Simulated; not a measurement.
# The vacancy V_Sr in SrCl2 (Fm-3m) at charge +1, part 2 of 2

Wanted: the geometry of V_Sr at charge +1 in SrCl2 (Fm-3m), and the states that it brings. We take a cell of 54 host atoms with 1 Sr taken out.

Plane-wave PAW DFT, PBEsol; relaxation and single points of a defect supercell at fixed charge in a uniform background.

So far: Starting point; Relaxing the atoms, PBEsol.

## Step 3: Levels and charges at this geometry

Level of this step: plane-wave PAW DFT, PBEsol; single point of a charged defect supercell on the structure relaxed with PBEsol.

The relaxed structure is kept and the sampling changed to a 2×2×2 shifted mesh. This run also reports how far each state near the gap is spread, and the spin density at the nuclei.

The sampling is now a 2×2×2 shifted mesh.

File qp1_M3.point/input.yaml:

```yaml
crystal:
  checkpoint: "../qp1_M3.relax.run"
  host: checkpoint
total_charge: 1
basis:
  ecutwfc: 420
  xc_grid: 2
hamiltonian:
  xc: pbesol
kpoints:
  mp_grid: { grid: [2, 2, 2], shift: [0.5, 0.5, 0.5] }
magnetization:
  spin_polarized: true
  initial_magnetization: 3
  spin_locking: { lock_magnetization: hard }
scf:
  occupations: { method: fermi_dirac, width: 0.01 }
  max_iter: 100
output:
  forces: true
  eigenvalues: true
  charged_corrections:
    epsilon: 3.02
    static_epsilon: 7.8
    defect_position: [0.5, 0.333333, 0.666667]
  eigenstates: { localisation: true }
  populations: true
  efg: {}
  band_densities: [{ bands: [v1, v1] }, { bands: [c1, c1] }]
  write_density: true
  write_potential: true
  volumetric_format: npy
checkpoint:
  read: "../qp1_M3.relax.run"
  write: "../qp1_M3.point.run"
  compress: false
  write_wavefunctions: false
  write_every: 100000
```

On the command line:

```sh
$ dft run input.yaml --threads 4 --pin off --max-ram 14131MiB --backend cpu --events-out ev --progress --plain --runs-dir out
```

Numbers of over 12 decimals in the logs are rounded to 6 here.

Log:

```text
[...]
crystal.checkpoint: the structure is that of <dir>, a `relax` run, at its step 4: its result, under pbesol at a charge of 1 e; 53 atoms read, 0 with a starting moment; crystal.structure_sha256 for this input is
Sr: output.efg is read without spin–orbit coupling, which moves field gradients at and beside such atoms by some per cent and up to a factor of two; PAW files take it under magnetization.noncollinear and magnetization.spin_orbit
[...]
Crystal: 53 atoms, lattice volume = 1483.219 Å³
Basis set: ecut = 420 eV, 29085 PW (Γ), exchange–correlation on 144×200×200 points (8 copies of the dense FFT grid, shifted against one another)
Bands: 265, of which v1, the nominal top of the filled ones, is band 211 counted from 1 (210 counted from 0)
Symmetry: 1 space group operations
[...]
k-points: 4 of 8 (time reversal used)
[...]
Stability of the state it starts from, as read at its close in the collinear treatment: not read negative (Ritz values of 1 − χ₀K, real part plus size of imaginary part, from 0.96 to 1.0, by its mixing steps under no symmetry); [...]
Starting moments: Σ|m| = 3 μB on 53 of 53 sites; this step starts from the density that it was given
[...]
iter 1 solved again at ethr=3.69e-5 eV; its pass at ethr=3.10e-3 eV (dr2=1.56e-1 eV) is discarded
SCF iter   1: F=—  HF=-97685.243598 eV  |F-HF|=—  |Δ(HF+E_count)|=         —  Δρ=2.17e-3 (↑1.32e-5 ↓2.17e-3)  dr2=1.56e-1  dr2_m=1.61e-2  M=3.000 μB ∫|m|=3.106 μB  β_m=0.30  ethr=3.69e-5  ⟨swp⟩=4.9  Hψ=17687  notcnv=0
[...]
spin=Collinear: Kerker preconditioning applied to the charge; magnetization (m = ρ↑ − ρ↓) channel mixes plain (no charge-response kernel on spin).
SCF iter   2: F=—  HF=-97685.236062 eV  |F-HF|=—  |Δ(HF+E_count)|=   7.54e-3  Δρ=6.95e-4 (↑1.38e-4 ↓6.95e-4)  dr2=1.24e-2  dr2_m=1.73e-3  M=3.000 μB ∫|m|=3.104 μB  β_m=0.33  ethr=3.69e-5  ⟨swp⟩=1.0  Hψ=2120  notcnv=0
[...]
SCF iter  16: F=-97685.234762 eV  HF=-97685.234762 eV  |F-HF|=1.56e-9  |Δ(HF+E_count)|=   4.32e-9  Δρ=2.69e-7 (↑1.46e-7 ↓2.69e-7)  dr2=2.19e-9  dr2_m=3.69e-10  M=3.000 μB ∫|m|=3.103 μB  ethr=4.59e-12  ⟨swp⟩=7.0  Hψ=10577  notcnv=0
SCF 1 converged in 16 iterations: F = -97685.234762 eV  dr2 = 2.19e-9
[...]
SCF converged after 16 iterations
[...]
Magnetization: 3.0000 μB (212.0000 up, 209.0000 down)
Absolute magnetization: 3.1029 μB (∫|ρ↑−ρ↓|, with the PAW one-centre terms)
[...]
Per-site moments (μB) at R_I (Å): [(0.00146053, 1.233705), (0.018411, 1.229275), (0.051146, 1.233139), [... 50 left out ...]
Free energy (F): -97685.234762 eV
[...]
Internal energy: -97685.221401 eV  (E = F + TS)
E sigma→0 (E₀):  -97685.228082 eV
Entropy (-TS):   -0.013361 eV (-0.252 meV/atom)
Fermi energy:    2.887933 (↑ 5.711781, ↓ 2.876291) eV
[...]
--- Forces (eV/Å), atoms counted from 1 ---
  atom   1  Sr     0.00111674     0.00901037    -0.00943291
  atom   2  Cl     0.00819110     0.00636205     0.00491437
  [... 2 atoms left out ...]
  atom   5  Cl     0.01922535     0.00290043     0.00229312
  [... 2 atoms left out ...]
  atom   8  Cl     0.00506137    -0.00549094     0.00613207
  [... 5 atoms left out ...]
  atom  14  Cl     0.00362592     0.00869564    -0.00642558
  [... 3 atoms left out ...]
  atom  18  Cl    -0.01143203    -0.01671073    -0.01783164
  [... 9 atoms left out ...]
  atom  28  Sr     0.00095417    -0.00169980     0.00271960
  [... 3 atoms left out ...]
  atom  32  Cl     0.01614568     0.00913910     0.00776704
  [... 3 atoms left out ...]
  atom  36  Cl    -0.01031849    -0.01352251     0.00987415
  [... 5 atoms left out ...]
  atom  42  Cl    -0.00907829     0.01066614    -0.01233106
  [... 1 atom left out ...]
  atom  44  Cl    -0.02169067    -0.00036384     0.00330132
  [... 3 atoms left out ...]
  atom  48  Sr     0.00167675     0.00154511    -0.00240034
  [... 5 atoms left out ...]
  max |Σ_I F_I| component: 4.44e-6 eV/Å
--- PAW observables at the nuclei: V_zz in 10²¹ V/m², potentials from the cell's mean, atoms counted from 1 ---
  [... 8 lines on atoms farther from the defect left out ...]
  atom   5  Cl V_zz =    +6.409033   η = 0.0332   by run symmetry: allowed
            electrostatic potential = -1774.424329 V   contact ρ = 24018.496259 e/Å³   contact ρ_s (e/Å³): all electrons +0.109223, valence +0.190549
  [... 4 lines on atoms farther from the defect left out ...]
  atom   8  Cl V_zz =    +6.688703   η = 0.0522   by run symmetry: allowed
[...]
atom  14  Cl V_zz =    +6.617234   η = 0.0572   by run symmetry: allowed
[...]
atom  18  Cl V_zz =    +6.633890   η = 0.0324   by run symmetry: allowed
[...]
atom  28  Sr V_zz =    +0.337426   η = 0.3374   by run symmetry: allowed
[...]
atom  32  Cl V_zz =    +6.375681   η = 0.0361   by run symmetry: allowed
[...]
atom  36  Cl V_zz =    +6.525925   η = 0.0499   by run symmetry: allowed
[...]
atom  42  Cl V_zz =    +6.577298   η = 0.0456   by run symmetry: allowed
[...]
atom  44  Cl V_zz =    +6.454489   η = 0.0397   by run symmetry: allowed
[...]
atom  48  Sr V_zz =    +0.350365   η = 0.2797   by run symmetry: allowed
[...]
--- Charged-cell corrections in eV (Makov–Payne, q = +1.000 e, ε = 3.020 of the electrons, 7.800 with the ions) ---
[...]
E_corr1          = +0.586238  (monopole, q²α_M/2εL)
  F Makov-Payne    = n/a  (the rows are of the electrons' constant alone; dft place-levels tells what screens the charge)
[...]
--- Band table (eV; the first three rows and the last of 8) ---
[...]
[... further k-points left out ...]
--- Löwdin populations: 53 sites ---
  site symbol       q [e]    m [muB]
     0     Sr      8.3584    -0.0010
     1     Cl      7.6996     0.0199
  [... 2 atoms left out ...]
     4     Cl      7.5499     0.2252
  [... 2 atoms left out ...]
     7     Cl      7.5400     0.2380
  [... 5 atoms left out ...]
    13     Cl      7.5416     0.2358
  [... 3 atoms left out ...]
    17     Cl      7.5466     0.2294
  [... 9 atoms left out ...]
    27     Sr      8.3569    -0.0013
  [... 3 atoms left out ...]
    31     Cl      7.5517     0.2223
  [... 3 atoms left out ...]
    35     Cl      7.5432     0.2339
  [... 5 atoms left out ...]
    41     Cl      7.5425     0.2347
  [... 1 atom left out ...]
    43     Cl      7.5495     0.2257
  [... 3 atoms left out ...]
    47     Sr      8.3569    -0.0013
  [... 5 atoms left out ...]
  spilling = 0.008240 (of n_electrons = 421.000000)
--- Band densities, each state counted as filled ---
  window                                       electrons  max residual (eV)  cut levels
  bands: [v1, v1]                    1.000000 + 1.000000             4.3e-7           0
  bands: [c1, c1]                    1.000000 + 1.000000             2.0e-5           0
```

Run time: 6.7 min. Hardware: 4 threads of Arm Neoverse V2, shared host; peak memory 7.2 GiB; 26 min of CPU time.

Under PBEsol at a 2×2×2 shifted mesh the largest force component on this structure is 0.03 eV/Å.

From eigenstates.tsv, first k-point; energies on the run's zero. The participation number counts the atoms that a state is spread over, of 53; bands count from 0.

```
spin  band  energy (eV)  occupation  participation  largest share on  share
down   203        2.682        1.00           25.8              Cl14   0.07
down   204        2.700        1.00           18.6              Cl42   0.09
down   205        2.725        1.00           26.2              Cl14   0.07
down   206        2.790        1.00           22.0               Cl5   0.09
down   207        2.839        0.98           10.0              Cl18   0.15
down   208        2.851        0.92           26.4               Cl8   0.07
down   209        2.905        0.05           18.1               Cl5   0.08
down   210        2.924        0.01           18.7               Cl8   0.10
down   211        3.042        0.00           18.9              Cl18   0.09
down   212        8.598        0.00           51.9              Cl46   0.02
down   213        8.783        0.00           43.1              Sr19   0.05
  up   206        2.638        1.00           38.1              Cl44   0.04
  up   207        2.674        1.00           26.9              Cl44   0.08
  up   208        2.729        1.00           24.7              Cl32   0.06
  up   209        2.738        1.00           22.5              Cl14   0.07
  up   210        2.817        1.00           36.7               Cl2   0.04
  up   211        2.839        1.00           35.1              Cl32   0.04
  up   212        8.584        0.00           52.0              Cl46   0.02
  up   213        8.775        0.00           44.6              Sr19   0.04
  up   214        8.779        0.00           36.1              Sr22   0.06
  up   215        8.781        0.00           37.4              Sr19   0.06
  up   216        8.875        0.00           41.1              Sr10   0.04
```

Löwdin populations of the atoms near the centre, and their excess over far atoms of the same element, which can also hold differences between inequivalent host sites (the log counts sites from 0):

```csv
atom,distance from the centre (Å),electrons,excess
Cl18,3.02,7.547,-0.139
Cl14,3.03,7.542,-0.144
Cl32,3.03,7.552,-0.134
Cl8,3.04,7.540,-0.146
Cl42,3.04,7.543,-0.143
Cl36,3.04,7.543,-0.142
Cl44,3.05,7.549,-0.136
Cl5,3.05,7.550,-0.136
```

The largest moments in the atoms' spheres: Cl8 0.22, Cl14 0.21, Cl42 0.21, Cl36 0.21, Cl18 0.21, Cl44 0.20 μB.

Isotropic hyperfine couplings from the contact spin densities (Fermi contact term with core polarisation, no dipolar part), the largest:

```
atom  isotope  distance from the centre (Å)  contact spin density (e/Å³)  A (MHz)
 Cl8     35Cl                          3.04                        0.122      2.6
Cl14     35Cl                          3.03                        0.120      2.6
Cl18     35Cl                          3.02                        0.118      2.6
Cl42     35Cl                          3.04                        0.118      2.6
Cl36     35Cl                          3.04                        0.118      2.5
Cl32     35Cl                          3.03                        0.113      2.5
Cl44     35Cl                          3.05                        0.111      2.4
 Cl5     35Cl                          3.05                        0.109      2.4
Sr16     87Sr                          4.88                      -0.0963      0.9
Cl41     35Cl                          5.72                       0.0396      0.9
```

Spin density in the bc plane at fractional x = 0.500, through the centre, with atoms of Sr within 0.45 Å of it.

Values in units of 1e-2 e/Å³, 13 rows by 16 columns, each cell a mean:
```
0.0 0.0 0.1 0.1 0.0 0.0 0.0 0.0 0.1 0.0 0.0 0.0 0.0 0.1 0.1 0.0
0.0 0.0 0.0 0.7 0.5 0.0 0.0 0.0 0.2 0.2 0.0 0.0 0.0 0.1 0.4 0.1
0.1 0.3 0.5 0.2 0.4 0.1 0.8 0.5 0.0 0.0 0.0 0.0 0.1 0.0 0.0 0.0
0.0 0.1 0.7 0.2 0.0 0.0 0.4 0.8 0.0 0.0 0.0 0.0 0.0 0.0 0.0 0.0
0.0 0.0 0.0 0.2 0.0 0.0 0.0 0.1 0.1 0.0 0.0 0.0 0.0 0.0 0.0 0.0
0.0 0.0 0.1 1.1 0.8 0.0 0.1 0.2 0.9 0.2 0.0 0.0 0.0 0.1 0.1 0.0
0.0 0.1 0.0 0.1 0.2 0.0 0.8 0.5 0.1 0.1 0.1 0.1 0.2 0.0 0.0 0.0
0.0 0.1 0.2 0.0 0.0 0.0 0.1 0.3 0.0 0.0 0.0 0.1 0.3 0.1 0.0 0.0
0.0 0.0 0.0 0.0 0.0 0.0 0.0 0.0 0.0 0.0 0.0 0.0 0.0 0.0 0.0 0.0
0.0 0.0 0.0 0.1 0.0 0.0 0.0 0.0 0.3 0.2 0.0 0.0 0.0 0.1 0.1 0.0
0.0 0.1 0.0 0.1 0.0 0.0 0.0 0.0 0.1 0.2 0.0 0.0 0.1 0.0 0.2 0.0
0.0 0.3 0.3 0.0 0.0 0.0 0.1 0.1 0.0 0.0 0.0 0.0 0.2 0.1 0.0 0.0
0.0 0.0 0.1 0.0 0.0 0.0 0.0 0.0 0.0 0.0 0.0 0.0 0.0 0.0 0.0 0.0
```
Columns run along b (14.7 Å), rows up along c (14.7 Å). Atoms in or near the plane, at fractional coordinates: Sr at (0.00, 0.00), Sr at (0.00, 0.33), Sr at (0.00, 0.66), Sr at (0.34, 0.00), Sr at (0.33, 0.33), Sr at (0.67, 0.00), Sr at (0.66, 0.34), Sr at (0.67, 0.67).

Electrostatic potential energy in the bc plane at fractional x = 0.500, through the centre, with atoms of Sr within 0.45 Å of it. With pseudopotentials it is smooth inside the atoms' cores, unlike the true potential.

Ten even steps from '0' (-100 eV) to '9' (11 eV), each cell a mean:
```
00489999999862016899999998410379999999973
76789999999998778899999999887789999999998
99999999999999999999999999999999999999999
99999999999999999999999999999999999999999
99999999999999999999999999999999999999999
99999999999999999999999998899999999999999
68999999999999999999999986457999999998765
03799999999999999999999984001689999999730
00489999999999999999999998410379999999873
76789999999999999999999999987789999999998
99999999999999999999999999999999999999999
99999999999999999999999999999999999999999
99999999999999999999999999999999999999999
99999999999999999999999998999999999999989
68999999998645789999999986457999999998754
02799999998500048999999984001689999999720
01589999999852027899999998410379999999873
77789999999998778899999999887789999999998
99999999999999999999999999999999999999999
99999999999999999999999999999999999999999
99999999999999999999999999999999999999999
99999999999999999999999999999999999999999
68999999998755789999999986467999999998865
02799999998610048999999984001689999999730
```
Columns run along b (14.7 Å; values clipped at the 3rd and 97th percentile), rows up along c (14.7 Å). Atoms in or near the plane, at fractional coordinates: Sr at (0.00, 0.00), Sr at (0.00, 0.33), Sr at (0.00, 0.66), Sr at (0.34, 0.00), Sr at (0.33, 0.33), Sr at (0.67, 0.00), Sr at (0.66, 0.34), Sr at (0.67, 0.67).

Valence density in the bc plane at fractional x = 0.500, through the centre, with atoms of Sr within 0.45 Å of it. It is the smooth field of the valence electrons, not physical close to the nuclei.

Ten even steps from '0' (0.0 e/Å³) to '9' (2.6 e/Å³), each cell a mean:
```
89720000000158995100000002789830000000038
34310001110001342100011100123310000110001
00000000111000000000011110000000000111100
00000000001000000000000110000000000011100
00011100000000000111000000000011100000000
00011100000000000111100001000001110000000
41000000000000000000000025752000000000256
88300000000000000000000027978510000000389
89720000000000000000000002689830000000138
34310001100000000000001100023310000110001
00000001111000000000001110000000000111100
00000000011000000000000110000000000011100
00011100000000000110000000000011100000000
00011110000000000111000001000001110000000
41000000001466310001000025752000000000356
88300000001598862000000027988510000000389
89620000000158994100000002689830000000137
34310001110001332000011100123310000110001
00000001111000000000011110000000000121100
00000000011000000000000110000000000011100
00011100000000001111000000000011100000000
00011110000000000111100000000001110000000
41000000001365310000000025652000000000256
88300000001498872000000027988510000000389
```
Columns run along b (14.7 Å), rows up along c (14.7 Å). Atoms in or near the plane, at fractional coordinates: Sr at (0.00, 0.00), Sr at (0.00, 0.33), Sr at (0.00, 0.66), Sr at (0.34, 0.00), Sr at (0.33, 0.33), Sr at (0.67, 0.00), Sr at (0.66, 0.34), Sr at (0.67, 0.67).

From the caveats of place-levels on the PBEsol run of this state at a 2×2×2 shifted mesh, each cut to its opening words:

- charge +1 (3 μB): it parts from the run at its places by a charge that spreads by about 2.8 Å along one vector (1.4 Å or more is wide), by its potential at epsilon 3.02, taken [...]
- charge +1 (3 μB): its moments are held at its close (magnetization.spin_locking), by a field of 0.009 eV a Bohr magneton, and its energy and levels are of the state that this [...]

## Step 4: Summary of results

| Quantity | Value |
| --- | --- |
| charge | +1 |
| total moment | 3.00 μB, locked in the input |
| energy gained in the first finished relaxation of this state as set up | 0.23 eV, from the randomly displaced start |
| largest displacement from the ideal sites | 0.07 Å |
| atoms nearest to the centre | Cl 3.02, Cl 3.03, Cl 3.03, Cl 3.04, Cl 3.04, Cl 3.04, Cl 3.05, Cl 3.05 Å |
| states at the filling edge | filled in part |
| largest moment in an atom's sphere | 0.22 μB on Cl8; 7 others come within a tenth of that |

At charge +1 the cell relaxes by 0.23 eV from its start (a figure that depends in part on that start) in its first finished relaxation; after the last one (PBEsol) atoms stand up to 0.07 Å from the ideal sites. place-levels (PBEsol) holds charge +1 at 1 μB (lowest) and 3 μB (0.02 eV over the lowest), and puts (+1/0) at 0.00 eV (with band filling) above the valence top, with a gap of 5.25 eV. The energy fell by 0.232 eV from the randomly displaced start; against the sites as typed, Cl5 ends farthest off, by 0.07 Å, once the mean shift is taken out. Under PBEsol at a 2×2×2 shifted mesh, some levels at the filling edge are filled in part, under a smearing of 0.01 eV. Under PBEsol the spin or a carrier reads as spread out; as far as it is, those hyperfine couplings shrink as the cell grows and aren't those of a centre alone. Keep in mind: PBEsol makes the gap too small and tends to spread out bound carriers.

[Logs are printed without paths, hosts, clocks, repeated set-up lines and the standing remarks that a program may print on its own settings, such as how far it seeks lower states.]

[Hosts, paths, dates, database ids (printed as entryN), source tags and the programs' standing remarks are cut or masked in the printed files.]

[A defect's name tells the site on which it was built; relaxed atoms can leave that site.]

[For some hosts the program warned that the k-mesh of the response run may be too coarse for force constants and the static dielectric constant; such warnings are not shown here.]
